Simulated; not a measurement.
# Cost against accuracy in the optics of MoSe2 (model structure)

Aim: to see which settings the spectrum of MoSe2 (model structure) depends on, and what each costs. The cell was made here by substitution or stacking, whether or not such a phase is known.

Main program and level: unnamed code; DFT, PBE, plane-wave PAW, default files, scalar-relativistic, independent-particle optical response without local fields.

Most raw output is cut from this account.

**1. Set-up**

The cell holds 3 atoms: 1 Mo and 2 Se. Cell: a = 3.253 Å, b = 5.635 Å, c = 30.467 Å, α = 90.0°, β = 90.0°, γ = 30.0°. All Te replaced by Se in a single layer of Te2Mo. Vacuum lies along c. The height across the vacuum is the one that the program set for its solve, not the one typed.

**2. Relaxation**

The structure was built or cut out here, so it is relaxed before any spectrum is computed.

This step: DFT, PBE, plane-wave PAW, default files, scalar-relativistic, relaxation.

File input.yaml:

```yaml
crystal:
  lattice:
    - [3.25310772, 0.0, 0.0]
    - [4.87966158, 2.81727393, 0.0]
    - [0.0, 0.0, 19.6051888]
  atoms:
    - { symbol: Mo, position: [0.0, 0.66666667, 0.5] }
    - { symbol: Se, position: [0.0, 0.0, 0.58501683] }
    - { symbol: Se, position: [0.0, 0.0, 0.41498317] }
  periodic: [true, true, false]
kpoints:
  mp_grid: { grid: [16, 16, 1] }
scf:
  occupations: { method: fermi_dirac, width: 0.05 }
hamiltonian:
  xc: pbe
  pseudopotentials: { kind: paw }
output:
  forces: true
  stress: true
relax:
  f_tol: 0.02
  max_steps: 50
  cell: {}
```

Launch:

```
$ dft run input.yaml --threads 4 --pin off --max-ram 8192MiB --backend cpu --events-out ev --progress --plain --runs-dir out
```

The job ended after 32 s (4 threads of Intel Xeon Platinum 8259CL at 2.50GHz (Skylake/Cascade Lake), shared host; peak memory 0.78 GiB).

With the open boundary the program solves in a cell lengthened to 30.5 Å along the normal; volumes below are of that cell.

Step by step:

```
step  energy less that of the first step (eV)  largest force component (eV/Å)  volume (Å³)
   1                                   0.0000                          0.4371       279.23
   2                                  -0.0402                          0.1937       293.73
   3                                  -0.0445                          0.0328       291.55
   4                                  -0.0446                          0.0153       290.38
   5                                  -0.0447                          0.0001       290.79
  6*                                  -0.0450                          0.0000       290.79
```

Relaxation steps marked * repeat the geometry before them on a plane-wave basis chosen anew for their cell, so energy and pressure can jump there.

The run keeps the 12 symmetry operations that it works with, so distortions that break them were not tested.

```
cell as run  before  after  change
      a (Å)   3.253  3.320  +2.0 %
      b (Å)   5.635  5.750  +2.0 %
```

The relaxed structure:

```cif
data_structure
_symmetry_space_group_name_H-M 'P 1'
_symmetry_Int_Tables_number 1
_cell_length_a 3.3198
_cell_length_b 5.7500
_cell_length_c 30.4671
_cell_angle_alpha 90.000
_cell_angle_beta 90.000
_cell_angle_gamma 30.000
_cell_volume 290.79
loop_
_atom_site_label
_atom_site_type_symbol
_atom_site_fract_x
_atom_site_fract_y
_atom_site_fract_z
_atom_site_occupancy
Mo1 Mo 0.00000 0.66667 0.32174 1
Se2 Se 0.00000 0.00000 0.37652 1
Se3 Se 0.00000 0.00000 0.26697 1
```

The relaxation ends with a largest force component of 4.9e-5 eV/Å.

**3. Spectrum**

The spectrum is a sum over vertical transitions between filled and empty bands at the fixed density, so many empty bands are needed.

This step: DFT, PBE, plane-wave PAW, default files, scalar-relativistic, independent-particle optical response without local fields.

File input.yaml:

```yaml
crystal:
  lattice:
    - [3.3197577464, 0.0, 0.0]
    - [4.9796366196, 2.8749945428, 0.0]
    - [0.0, 0.0, 18.34]
  atoms:
    - { symbol: Mo, position: [0.0, 0.6666666667, 0.5] }
    - { symbol: Se, position: [0.0, 0.0, 0.5910001356] }
    - { symbol: Se, position: [0.0, 0.0, 0.4089998644] }
kpoints:
  mp_grid: { grid: [16, 16, 1] }
scf:
  occupations: { method: fixed }
hamiltonian:
  xc: pbe
  pseudopotentials: { kind: paw }
output:
  optics:
    e_range: [0, 15]
    de: 0.05
    sigma: 0.05
    nscf_kmesh: { grid: [30, 30, 1] }
    bands: { spectra_wanted_up_to: 15 }
```

It took 58 s on 4 threads; peak memory 1.9 GiB; 3.7 min of CPU time.

Read-outs, printed or worked out from the files:

| Property | Result |
| --- | --- |
| static polarisability along x | 8.470 Å |
| onset (0.5 % absorbance, or the direct gap if higher) | 1.449 eV |
| strongest absorbance peak | 2.367 eV |
| peak absorbance | 25.62 % |
| least direct gap on the mesh | 1.449 eV |
| bands summed | 62 |
| spectra valid up to | 21.12 eV |
| program's estimate of the k-sum error in Im epsilon | 0.07 % |
| electrons in the f-sum | 22.01 |

The absorbance of the free sheet, E ∥ x or y has structure finer than the step of the table below, so its rows give means over 0.5 eV, whole bins alone (the curve runs from 0 to 15 eV). Peaks (eV: height): 2.35: 25.2, 3.00: 24.2, 3.90: 23.0, 4.65: 18.2, 5.85: 18.9, 9.75: 18.3, 10.50: 16.3.

Absorbance of the free sheet, E ∥ x or y against photon energy; means over each step:

photon energy (eV), absorbance of the free sheet, E ∥ x or y (%) and a bar:
```
      1.0        0.0 
      1.5        2.8 #####
      2.0        6.3 ##########
      2.5       17.9 #############################
      3.0       17.8 #############################
      3.5       15.9 ##########################
      4.0       18.2 ##############################
      4.5       15.4 #########################
      5.0       13.6 ######################
      5.5       15.7 ##########################
      6.0       13.4 ######################
      6.5        7.0 ############
      7.0        7.5 ############
      7.5        4.1 #######
      8.0        7.7 #############
      8.5        6.8 ###########
      9.0        8.7 ##############
      9.5       15.0 #########################
     10.0       15.7 ##########################
     10.5       14.0 #######################
     11.0       13.7 #######################
     11.5       12.0 ####################
     12.0        9.4 ################
     12.5       11.0 ##################
     13.0        7.9 #############
     13.5        7.9 #############
     14.0        8.0 #############
     14.5        7.3 ############
```

**4. Line width, 0.2 eV**

The broadening is typed; it stands in for lifetimes and for the finite mesh, and it sets peak heights.

input.yaml: that of step 3 with these lines changed.

```diff
@@ -20,3 +20,3 @@
     de: 0.05
-    sigma: 0.05
+    sigma: 0.2
     nscf_kmesh: { grid: [30, 30, 1] }
```

Run time: 51 s. Hardware: 4 threads; peak memory 1.9 GiB; 3.3 min of CPU time.

Numbers from this step:

```
static polarisability along x                       : 8.490 Å
strongest absorbance peak                           : 3.143 eV
peak absorbance                                     : 20.30 %
bands summed                                        : 64
spectra valid up to                                 : 21.21 eV
program's estimate of the k-sum error in Im epsilon : 0.28 %
electrons in the f-sum                              : 22.12
```

The absorbance of the free sheet has structure finer than the step of the table below, so its rows give means over 0.5 eV, whole bins alone (the curve runs from 0 to 15 eV). Peaks (eV: height): base run 2.35: 25.2, 3.00: 24.2, 3.90: 23.0, 4.65: 18.2, 5.85: 18.9, 9.75: 18.3, 10.50: 16.3; line width, 0.2 eV 2.45: 19.9, 3.15: 20.3, 3.95: 19.1, 5.75: 16.8, 9.80: 17.1.

The runs together. The absorbance of the free sheet by photon energy; means over each step:

```
photon energy (eV)  base run (%)  line width, 0.2 eV (%)
               0.5             0                       0
               1.0             0                  0.0410
               1.5          2.76                    2.68
               2.0          6.30                    7.62
               2.5          17.9                    17.2
               3.0          17.8                    17.9
               3.5          15.9                    16.7
               4.0          18.2                    17.7
               4.5          15.4                    15.3
               5.0          13.6                    14.1
               5.5          15.7                    15.5
               6.0          13.4                    13.3
               6.5          6.98                    7.29
               7.0          7.54                    7.20
               7.5          4.14                    4.85
               8.0          7.66                    7.27
               8.5          6.82                    6.97
               9.0          8.69                    9.03
               9.5          15.0                    14.7
              10.0          15.7                    15.7
              10.5          14.0                    14.0
              11.0          13.7                    13.6
              11.5          12.0                    11.9
              12.0          9.43                    9.66
              12.5          11.0                    10.7
              13.0          7.92                    8.21
              13.5          7.88                    7.78
              14.0          7.96                    8.00
              14.5          7.28                    7.38
```

The static polarisability goes from 8.47 to 8.49 Å, the least direct gap stays at 1.45 eV, the onset stays at 1.45 eV and the strongest peak, at 2.37 eV before, now lies at 3.14 eV (another peak of like height takes the lead), at about the same cost.

**5. Results**

```json
{"static polarisability along x": "8.47 Å", "onset (0.5 % absorbance, or the direct gap if higher)": "1.45 eV", "strongest absorbance peak": "2.37 eV", "peak absorbance": "25.6 %"}
```

In words: The static polarisability changes by under 1 % in “line width, 0.2 eV”. Lines 0.05 eV wide carry a tail of absorption under the direct gap, past the threshold already at 1.40 eV. Excitons and phonon-assisted transitions are missing, and so are local fields; PBE gaps are as a rule too small, which pulls the onset down and the polarisability up. In the base run ε includes the program's bounded estimate of what the bands above those summed add. In the base run the cell is 18.3 Å high, and the in-plane polarisability is (ε − 1) times that height over 4π; a run in another cell uses its own height. Besides steps told in other documents, this task had 1 step that the program refused or didn't finish; those not told in a step above aren't shown.

[Logs are printed without paths, hosts, clocks, repeated set-up lines and the standing remarks that a program may print on its own settings, such as how far it seeks lower states.]

[Hosts, paths, dates, database ids (printed as entryN), source tags and the programs' standing remarks are cut or masked in the printed files.]
